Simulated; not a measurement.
# GaAs under biaxial strain, [001] free, part 2 of 3

How do the gap, the valleys and the masses of GaAs change in a film strained to its substrate, grown along [001]? The cell was relaxed beforehand at this level; its volume lies 0.6 % over that of the starting entry.

DFT r2SCAN, spin-orbit coupling, plane waves, PAW; PAW set soft_1.

So far, gap on the ground-state mesh (eV): step 2 (tight relaxation) 0.866; step 4 (band edges, strain +0 %) 0.866; step 6 (band edges, strain -0.5 %) 0.893; step 8 (band edges, strain +0.5 %) 0.800.

### 10. Band edges, strain -1 %

Input file input.yaml:

```yaml
crystal:
  lattice:
    - [0.0, 2.8041514938, 2.8565541362]
    - [2.8041514938, 0.0, 2.8565541362]
    - [2.8041514938, 2.8041514938, 0.0]
  atoms:
    - { symbol: Ga, position: [0.0, 0.0, 0.0] }
    - { symbol: As, position: [0.75, 0.75, 0.75] }
kpoints:
  mp_grid: { grid: [6, 6, 6] }
hamiltonian:
  xc: r2scan
  pseudopotentials: { kind: paw_fr, paw: { folder: soft_1 } }
scf:
  occupations: { method: gaussian, width: 0.01 }
  n_extra_bands: 16
output:
  eigenvalues: true
  eigenstates:
    kpoints:
      - [0.0, 0.0, 0.0]
      - [0.0, 0.003570357, 0.003570357]
      - [0.003570357, 0.0, 0.003570357]
      - [0.003637078, 0.003637078, 0.0]
      - [0.002524623, 0.002524623, 0.005049247]
      - [-0.002524623, 0.002524623, 0.0]
      - [0.002571802, 0.005096426, 0.002524623]
      - [-0.002571802, -4.7179e-05, 0.002524623]
      [... 151 more points cut here ...]
magnetization:
  noncollinear: true
  spin_orbit: true
checkpoint:
  read: start.run
  write: ck
  compress: false
  write_wavefunctions: false
  write_every: 100000
```

Command:

```sh
dft run input.yaml --threads 4 --pin off --max-ram 16384MiB --backend cpu --events-out ev --progress --plain --runs-dir out
```

Numbers of over 12 decimals in the logs are rounded to 6 here.

The program printed:

```text
[...]
Crystal: 2 atoms, lattice volume = 44.924 Å³
Basis set: ecut = 500 eV, 1163 PW (Γ), exchange–correlation on 120×120×120 points (64 copies of the dense FFT grid, shifted against one another)
Bands: 44, of which v1, the nominal top of the filled ones, is band 28 counted from 1 (27 counted from 0)
Symmetry: 8 space group operations + 8 with time reversal
[...]
k-point 0: bands = [... 24 lower, 7.8370, 7.8370, 7.9039, 7.9039, 8.8222, 8.8222, 11.6852, 11.6852, ... 12 higher]
  k-point 1: bands = [... 24 lower, 7.2446, 7.2473, 7.4764, 7.4799, 9.8113, 9.8117, 12.3125, 12.3179, ... 12 higher]
  k-point 2: bands = [... 24 lower, 6.6644, 6.6652, 6.9118, 6.9145, 9.3688, 9.3694, 12.7545, 12.7554, ... 12 higher]
  k-point 29: bands = [... 24 lower, 5.0035, 5.0035, 5.0886, 5.0886, 9.5941, 9.5941, 9.8390, 9.8390, ... 12 higher]
[key lines of the parts left out:]
SCF converged after 3 iterations
Magnetization: |M| = 0.0000 μB,  M = (+0.0000, +0.0000, +0.0000) μB
Free energy (F): -8650.271912 eV
Fermi energy:    8.363049 eV
```

Elapsed: 30 s, on 4 threads of Arm Neoverse V1, shared host; peak memory 0.82 GiB.

Principal masses from central differences at 0.008 and 0.03 1/Å; none where several bands meet, where no mass tensor could be fitted or where the gap at the point is too small for a parabola; none for the valence maximum, since another band lies close below it and the curvature changes within a few kT or between the two step lengths. Band extrema:

| band | point | k1 | k2 | k3 | valleys in the zone | degeneracy | E - E_VBM (eV) | direct gap there (eV) | m1 (m_e) | m2 (m_e) | m3 (m_e) | DOS mass of one valley (m_e) | conductivity mass (m_e) | non-parabolicity (1/eV) |
| --- | --- | --- | --- | --- | --- | --- | --- | --- | --- | --- | --- | --- | --- | --- |
| conduction | Γ | 0 | 0 | 0 | 1 | 2 | 0.9183 | 0.9183 | 0.0533 | 0.0533 | 0.0564 | 0.0543 | 0.0543 | 1.1 |
| conduction | L | 0 | 0.5 | 0 | 4 | 2 | 1.242 | 2.454 | 0.106 | 0.114 | 1.7 | 0.274 | 0.16 | 0.4 |
| valence | Γ | 0 | 0 | 0 | 1 | 2 | 0 | 0.9183 | - | - | - | - | - | - |

The gap is 0.918 eV, +52 meV against the first member of the series.

### 11. Cell, strain +1 %

The cell differs from the one that the last finished run ended in (c 3.966 → 4.046 Å, α 60.3 → 59.7°, β 60.3 → 59.7°, γ 59.4 → 60.6°; other edges change by under 0.2 %).

input.yaml, the sections that differ from step 10:

```yaml
crystal:
  lattice:
    - [0.0, 2.860801019, 2.8083983766]
    - [2.860801019, 0.0, 2.8083983766]
    - [2.860801019, 2.860801019, 0.0]
  atoms:
    - { symbol: Ga, position: [0.0, 0.0, 0.0] }
    - { symbol: As, position: [0.75, 0.75, 0.75] }
scf:
  occupations: { method: gaussian, width: 0.02 }
output:
  forces: true
  stress: true
  eigenvalues: true
# kpoints, hamiltonian, magnetization: as in step 10
# checkpoint: removed
```

The program printed:

```text
[...]
Crystal: 2 atoms, lattice volume = 45.969 Å³
Basis set: ecut = 500 eV, 1195 PW (Γ), exchange–correlation on 120×120×120 points (64 copies of the dense FFT grid, shifted against one another)
Bands: 36, of which v1, the nominal top of the filled ones, is band 28 counted from 1 (27 counted from 0)
Symmetry: 8 space group operations + 8 with time reversal
[...]
k-point 0: bands = [... 24 lower, 7.5235, 7.5235, 7.6012, 7.6012, 8.3315, 8.3315, 11.3724, 11.3724, ... 4 higher]
  k-point 1: bands = [... 24 lower, 6.9548, 6.9565, 7.1822, 7.1857, 9.3992, 9.4001, 11.9822, 11.9893, ... 4 higher]
  k-point 2: bands = [... 24 lower, 6.3916, 6.3923, 6.6329, 6.6356, 8.9881, 8.9886, 12.4292, 12.4293, ... 4 higher]
  k-point 29: bands = [... 24 lower, 4.6129, 4.6129, 4.6960, 4.6960, 9.1655, 9.1655, 9.2955, 9.2955, ... 4 higher]
[key lines of the parts left out:]
SCF converged after 7 iterations
Magnetization: |M| = 0.0000 μB,  M = (+0.0000, +0.0000, +0.0000) μB
Free energy (F): -8650.272091 eV
Fermi energy:    7.966343 eV
P = ⅓ Tr σ = -0.8091 GPa (-8.091 kbar)
```

Wall time 7.1 s (4 threads); peak memory 0.73 GiB.

With a free strain of -0.85 %, built into this cell, the stress on the free axis is gone.

### 12. Band edges, strain +1 %

input.yaml, the sections that differ from step 11:

```yaml
scf:
  occupations: { method: gaussian, width: 0.01 }
  n_extra_bands: 16
output:
  eigenvalues: true
  eigenstates:
    kpoints:
      - [0.0, 0.0, 0.0]
      - [0.0, 0.003642485, 0.003642485]
      - [0.003642485, 0.0, 0.003642485]
      - [0.003575764, 0.003575764, 0.0]
      - [0.002575626, 0.002575626, 0.005151252]
      - [-0.002575626, 0.002575626, 0.0]
      - [0.002528447, 0.005104073, 0.002575626]
      - [-0.002528447, 4.7179e-05, 0.002575626]
      [... 151 more points cut here ...]
checkpoint:
  read: start.run
  write: ck
  compress: false
  write_wavefunctions: false
  write_every: 100000
# crystal, kpoints, hamiltonian, magnetization: as in step 11
```

The program printed:

```text
[...]
Crystal: 2 atoms, lattice volume = 45.969 Å³
Basis set: ecut = 500 eV, 1195 PW (Γ), exchange–correlation on 120×120×120 points (64 copies of the dense FFT grid, shifted against one another)
Bands: 44, of which v1, the nominal top of the filled ones, is band 28 counted from 1 (27 counted from 0)
Symmetry: 8 space group operations + 8 with time reversal
[...]
k-point 0: bands = [... 24 lower, 7.5233, 7.5233, 7.6010, 7.6010, 8.3315, 8.3315, 11.3725, 11.3725, ... 12 higher]
  k-point 1: bands = [... 24 lower, 6.9547, 6.9564, 7.1821, 7.1856, 9.3992, 9.4001, 11.9822, 11.9893, ... 12 higher]
  k-point 2: bands = [... 24 lower, 6.3915, 6.3922, 6.6328, 6.6355, 8.9881, 8.9886, 12.4292, 12.4293, ... 12 higher]
  k-point 29: bands = [... 24 lower, 4.6128, 4.6128, 4.6959, 4.6959, 9.1655, 9.1655, 9.2955, 9.2955, ... 12 higher]
[key lines of the parts left out:]
SCF converged after 3 iterations
Magnetization: |M| = 0.0000 μB,  M = (+0.0000, +0.0000, +0.0000) μB
Free energy (F): -8650.272091 eV
Fermi energy:    7.966275 eV
```

The job ended after 30 s (4 threads; peak memory 0.83 GiB; 2 min of CPU time).

Principal masses from central differences at 0.008 and 0.03 1/Å; none where several bands meet, where no mass tensor could be fitted or where the gap at the point is too small for a parabola; none for the valence maximum, since another band lies close below it and the curvature changes within a few kT or between the two step lengths. Band extrema:

| band | point | k1 | k2 | k3 | valleys in the zone | degeneracy | E - E_VBM (eV) | direct gap there (eV) | m1 (m_e) | m2 (m_e) | m3 (m_e) | DOS mass of one valley (m_e) | conductivity mass (m_e) | non-parabolicity (1/eV) |
| --- | --- | --- | --- | --- | --- | --- | --- | --- | --- | --- | --- | --- | --- | --- |
| conduction | Γ | 0 | 0 | 0 | 1 | 2 | 0.7305 | 0.7305 | 0.0434 | 0.0468 | 0.0468 | 0.0457 | 0.0456 | 1.3 |
| conduction | L | 0 | 0.5 | 0 | 4 | 2 | 1.168 | 2.352 | 0.106 | 0.112 | 1.7 | 0.271 | 0.158 | 0.38 |
| valence | Γ | 0 | 0 | 0 | 1 | 2 | 0 | 0.7305 | - | - | - | - | - | - |

The gap is 0.731 eV, -135 meV against the first member of the series.

### 13. Cell, strain -1.5 %

The cell differs from the one that the last finished run ended in (c 4.046 → 3.946 Å, α 59.7 → 60.5°, β 59.7 → 60.5°, γ 60.6 → 59.1°; other edges change by under 0.2 %).

input.yaml, the sections that differ from step 12:

```yaml
crystal:
  lattice:
    - [0.0, 2.7899891126, 2.8685930761]
    - [2.7899891126, 0.0, 2.8685930761]
    - [2.7899891126, 2.7899891126, 0.0]
  atoms:
    - { symbol: Ga, position: [0.0, 0.0, 0.0] }
    - { symbol: As, position: [0.75, 0.75, 0.75] }
scf:
  occupations: { method: gaussian, width: 0.02 }
output:
  forces: true
  stress: true
  eigenvalues: true
# kpoints, hamiltonian, magnetization: as in step 12
# checkpoint: removed
```

The program printed:

```text
[...]
Crystal: 2 atoms, lattice volume = 44.658 Å³
Basis set: ecut = 500 eV, 1131 PW (Γ), exchange–correlation on 120×120×120 points (64 copies of the dense FFT grid, shifted against one another)
Bands: 36, of which v1, the nominal top of the filled ones, is band 28 counted from 1 (27 counted from 0)
Symmetry: 8 space group operations + 8 with time reversal
[...]
k-point 0: bands = [... 24 lower, 7.9105, 7.9105, 8.0045, 8.0045, 8.9467, 8.9467, 11.7656, 11.7656, ... 4 higher]
  k-point 1: bands = [... 24 lower, 7.3071, 7.3112, 7.5674, 7.5711, 9.9163, 9.9167, 12.3931, 12.4009, ... 4 higher]
  k-point 2: bands = [... 24 lower, 6.7126, 6.7137, 7.0093, 7.0119, 9.4616, 9.4626, 12.8255, 12.8269, ... 4 higher]
  k-point 29: bands = [... 24 lower, 5.1070, 5.1070, 5.1925, 5.1925, 9.7084, 9.7084, 9.9803, 9.9803, ... 4 higher]
[key lines of the parts left out:]
SCF converged after 7 iterations
Magnetization: |M| = 0.0000 μB,  M = (+0.0000, +0.0000, +0.0000) μB
Free energy (F): -8650.267246 eV
Fermi energy:    8.475623 eV
P = ⅓ Tr σ = 1.3207 GPa (13.207 kbar)
```

Wall time 7.2 s (4 threads); peak memory 0.72 GiB.

With a free strain of +1.27 %, built into this cell, the stress on the free axis is gone.

### 14. Band edges, strain -1.5 %

input.yaml, the sections that differ from step 13:

```yaml
scf:
  occupations: { method: gaussian, width: 0.01 }
  n_extra_bands: 16
output:
  eigenvalues: true
  eigenstates:
    kpoints:
      - [0.0, 0.0, 0.0]
      - [0.0, 0.003552324, 0.003552324]
      - [0.003552324, 0.0, 0.003552324]
      - [0.003652406, 0.003652406, 0.0]
      - [0.002511873, 0.002511873, 0.005023745]
      - [-0.002511873, 0.002511873, 0.0]
      - [0.002582641, 0.005094514, 0.002511873]
      - [-0.002582641, -7.0768e-05, 0.002511873]
      [... 151 more points cut here ...]
checkpoint:
  read: start.run
  write: ck
  compress: false
  write_wavefunctions: false
  write_every: 100000
# crystal, kpoints, hamiltonian, magnetization: as in step 13
```

The program printed:

```text
[...]
Crystal: 2 atoms, lattice volume = 44.658 Å³
Basis set: ecut = 500 eV, 1131 PW (Γ), exchange–correlation on 120×120×120 points (64 copies of the dense FFT grid, shifted against one another)
Bands: 44, of which v1, the nominal top of the filled ones, is band 28 counted from 1 (27 counted from 0)
Symmetry: 8 space group operations + 8 with time reversal
[...]
k-point 0: bands = [... 24 lower, 7.9104, 7.9104, 8.0044, 8.0044, 8.9467, 8.9467, 11.7656, 11.7656, ... 12 higher]
  k-point 1: bands = [... 24 lower, 7.3069, 7.3110, 7.5672, 7.5710, 9.9163, 9.9167, 12.3931, 12.4009, ... 12 higher]
  k-point 2: bands = [... 24 lower, 6.7125, 6.7136, 7.0092, 7.0118, 9.4616, 9.4626, 12.8254, 12.8269, ... 12 higher]
  k-point 29: bands = [... 24 lower, 5.1069, 5.1069, 5.1924, 5.1924, 9.7084, 9.7084, 9.9803, 9.9803, ... 12 higher]
[key lines of the parts left out:]
SCF converged after 3 iterations
Magnetization: |M| = 0.0000 μB,  M = (+0.0000, +0.0000, +0.0000) μB
Free energy (F): -8650.267246 eV
Fermi energy:    8.475541 eV
```

Elapsed: 29 s, on 4 threads; peak memory 0.81 GiB; 1.9 min of CPU time.

Principal masses from central differences at 0.008 and 0.03 1/Å; none where several bands meet, where no mass tensor could be fitted or where the gap at the point is too small for a parabola; none for the valence maximum, since another band lies close below it and the curvature changes within a few kT or between the two step lengths. Band extrema:

| band | point | k1 | k2 | k3 | valleys in the zone | degeneracy | E - E_VBM (eV) | direct gap there (eV) | m1 (m_e) | m2 (m_e) | m3 (m_e) | DOS mass of one valley (m_e) | conductivity mass (m_e) | non-parabolicity (1/eV) |
| --- | --- | --- | --- | --- | --- | --- | --- | --- | --- | --- | --- | --- | --- | --- |
| conduction | Γ | 0 | 0 | 0 | 1 | 2 | 0.9423 | 0.9423 | 0.0548 | 0.0548 | 0.0593 | 0.0562 | 0.0562 | 1.1 |
| conduction | L | 0 | 0.5 | 0 | 4 | 2 | 1.231 | 2.444 | 0.105 | 0.116 | 1.68 | 0.273 | 0.16 | 0.4 |
| valence | Γ | 0 | 0 | 0 | 1 | 2 | 0 | 0.9423 | - | - | - | - | - | - |

The gap is 0.942 eV, +76 meV against the first member of the series.

### 15. Cell, strain +1.5 %

The cell differs from the one that the last finished run ended in (a 4.002 → 4.011 Å, b 4.002 → 4.011 Å, c 3.946 → 4.066 Å, α 60.5 → 59.5°, β 60.5 → 59.5°, γ 59.1 → 60.9°).

input.yaml, the sections that differ from step 14:

```yaml
crystal:
  lattice:
    - [0.0, 2.8749634002, 2.7963594367]
    - [2.8749634002, 0.0, 2.7963594367]
    - [2.8749634002, 2.8749634002, 0.0]
  atoms:
    - { symbol: Ga, position: [0.0, 0.0, 0.0] }
    - { symbol: As, position: [0.75, 0.75, 0.75] }
scf:
  occupations: { method: gaussian, width: 0.02 }
output:
  forces: true
  stress: true
  eigenvalues: true
# kpoints, hamiltonian, magnetization: as in step 14
# checkpoint: removed
```

The program printed:

```text
[...]
Crystal: 2 atoms, lattice volume = 46.226 Å³
Basis set: ecut = 500 eV, 1211 PW (Γ), exchange–correlation on 120×120×120 points (64 copies of the dense FFT grid, shifted against one another)
Bands: 36, of which v1, the nominal top of the filled ones, is band 28 counted from 1 (27 counted from 0)
Symmetry: 8 space group operations + 8 with time reversal
[...]
k-point 0: bands = [... 24 lower, 7.4334, 7.4334, 7.5516, 7.5516, 8.2109, 8.2109, 11.2951, 11.2951, ... 4 higher]
  k-point 1: bands = [... 24 lower, 6.8738, 6.8761, 7.1238, 7.1277, 9.2984, 9.2998, 11.8940, 11.9053, ... 4 higher]
  k-point 2: bands = [... 24 lower, 6.3057, 6.3067, 6.5877, 6.5904, 8.8917, 8.8923, 12.3363, 12.3363, ... 4 higher]
  k-point 29: bands = [... 24 lower, 4.5207, 4.5207, 4.6033, 4.6033, 9.0654, 9.0654, 9.1650, 9.1650, ... 4 higher]
[key lines of the parts left out:]
SCF converged after 7 iterations
Magnetization: |M| = 0.0000 μB,  M = (+0.0000, +0.0000, +0.0000) μB
Free energy (F): -8650.267832 eV
Fermi energy:    7.881226 eV
P = ⅓ Tr σ = -1.1956 GPa (-11.956 kbar)
```

Elapsed: 7.1 s, on 4 threads; peak memory 0.73 GiB.

With a free strain of -1.27 %, built into this cell, the stress on the free axis is gone.

### 16. Band edges, strain +1.5 %

input.yaml, the sections that differ from step 15:

```yaml
scf:
  occupations: { method: gaussian, width: 0.01 }
  n_extra_bands: 16
output:
  eigenvalues: true
  eigenstates:
    kpoints:
      - [0.0, 0.0, 0.0]
      - [0.0, 0.003660517, 0.003660517]
      - [0.003660517, 0.0, 0.003660517]
      - [0.003560435, 0.003560435, 0.0]
      - [0.002588376, 0.002588376, 0.005176753]
      - [-0.002588376, 0.002588376, 0.0]
      - [0.002517608, 0.005105984, 0.002588376]
      - [-0.002517608, 7.0768e-05, 0.002588376]
      [... 151 more points cut here ...]
checkpoint:
  read: start.run
  write: ck
  compress: false
  write_wavefunctions: false
  write_every: 100000
# crystal, kpoints, hamiltonian, magnetization: as in step 15
```

The program printed:

```text
[...]
Crystal: 2 atoms, lattice volume = 46.226 Å³
Basis set: ecut = 500 eV, 1211 PW (Γ), exchange–correlation on 120×120×120 points (64 copies of the dense FFT grid, shifted against one another)
Bands: 44, of which v1, the nominal top of the filled ones, is band 28 counted from 1 (27 counted from 0)
Symmetry: 8 space group operations + 8 with time reversal
[...]
k-point 0: bands = [... 24 lower, 7.4333, 7.4333, 7.5515, 7.5515, 8.2108, 8.2108, 11.2951, 11.2951, ... 12 higher]
  k-point 1: bands = [... 24 lower, 6.8737, 6.8760, 7.1237, 7.1276, 9.2984, 9.2998, 11.8940, 11.9053, ... 12 higher]
  k-point 2: bands = [... 24 lower, 6.3056, 6.3066, 6.5876, 6.5903, 8.8917, 8.8923, 12.3363, 12.3363, ... 12 higher]
  k-point 29: bands = [... 24 lower, 4.5206, 4.5206, 4.6032, 4.6032, 9.0654, 9.0654, 9.1650, 9.1650, ... 12 higher]
[key lines of the parts left out:]
SCF converged after 3 iterations
Magnetization: |M| = 0.0000 μB,  M = (+0.0000, +0.0000, +0.0000) μB
Free energy (F): -8650.267832 eV
Fermi energy:    7.881161 eV
```

Run time: 30 s. Hardware: 4 threads; peak memory 0.83 GiB.

Principal masses from central differences at 0.008 and 0.03 1/Å; none where several bands meet, where no mass tensor could be fitted or where the gap at the point is too small for a parabola; none for the valence maximum, since another band lies close below it and the curvature changes within a few kT or between the two step lengths. Band extrema:

| band | point | k1 | k2 | k3 | valleys in the zone | degeneracy | E - E_VBM (eV) | direct gap there (eV) | m1 (m_e) | m2 (m_e) | m3 (m_e) | DOS mass of one valley (m_e) | conductivity mass (m_e) | non-parabolicity (1/eV) |
| --- | --- | --- | --- | --- | --- | --- | --- | --- | --- | --- | --- | --- | --- | --- |
| conduction | Γ | 0 | 0 | 0 | 1 | 2 | 0.6594 | 0.6594 | 0.0398 | 0.0451 | 0.0451 | 0.0432 | 0.0432 | 1.4 |
| conduction | L | 0 | 0.5 | 0 | 4 | 2 | 1.12 | 2.294 | 0.104 | 0.113 | 1.68 | 0.27 | 0.157 | 0.42 |
| valence | Γ | 0 | 0 | 0 | 1 | 2 | 0 | 0.6594 | - | - | - | - | - | - |

The gap is 0.659 eV, -207 meV against the first member of the series.

### 17. Cell, strain -2 %

The cell differs from the one that the last finished run ended in (a 4.011 → 4.000 Å, b 4.011 → 4.000 Å, c 4.066 → 3.926 Å, α 59.5 → 60.6°, β 59.5 → 60.6°, γ 60.9 → 58.8°).

input.yaml, the sections that differ from step 16:

```yaml
crystal:
  lattice:
    - [0.0, 2.7758267313, 2.8800703326]
    - [2.7758267313, 0.0, 2.8800703326]
    - [2.7758267313, 2.7758267313, 0.0]
  atoms:
    - { symbol: Ga, position: [0.0, 0.0, 0.0] }
    - { symbol: As, position: [0.75, 0.75, 0.75] }
scf:
  occupations: { method: gaussian, width: 0.02 }
output:
  forces: true
  stress: true
  eigenvalues: true
# kpoints, hamiltonian, magnetization: as in step 16
# checkpoint: removed
```

The program printed:

```text
[...]
Crystal: 2 atoms, lattice volume = 44.383 Å³
Basis set: ecut = 500 eV, 1131 PW (Γ), exchange–correlation on 120×120×120 points (64 copies of the dense FFT grid, shifted against one another)
Bands: 36, of which v1, the nominal top of the filled ones, is band 28 counted from 1 (27 counted from 0)
Symmetry: 8 space group operations + 8 with time reversal
[...]
k-point 0: bands = [... 24 lower, 7.9936, 7.9936, 8.1095, 8.1095, 9.0762, 9.0762, 11.8503, 11.8503, ... 4 higher]
  k-point 1: bands = [... 24 lower, 7.3700, 7.3756, 7.6660, 7.6699, 10.0255, 10.0259, 12.4771, 12.4871, ... 4 higher]
  k-point 2: bands = [... 24 lower, 6.7600, 6.7615, 7.1153, 7.1179, 9.5567, 9.5582, 12.9007, 12.9027, ... 4 higher]
  k-point 29: bands = [... 24 lower, 5.2137, 5.2137, 5.2998, 5.2998, 9.8270, 9.8270, 10.1251, 10.1251, ... 4 higher]
[key lines of the parts left out:]
SCF converged after 7 iterations
Magnetization: |M| = 0.0000 μB,  M = (+0.0000, +0.0000, +0.0000) μB
Free energy (F): -8650.260606 eV
Fermi energy:    8.592842 eV
P = ⅓ Tr σ = 1.8050 GPa (18.050 kbar)
```

The job ended after 7.2 s (4 threads; peak memory 0.72 GiB).

With a free strain of +1.68 %, built into this cell, the stress on the free axis is gone.

[end of part 2 of 3]

[Launcher and loader lines and one remark on files are left out of these logs.]

[Logs are printed without paths, hosts, clocks, repeated set-up lines and the standing remarks that a program may print on its own settings, such as how far it seeks lower states.]

[Hosts, paths, dates, database ids (printed as entryN), source tags and the programs' standing remarks are cut or masked in the printed files.]
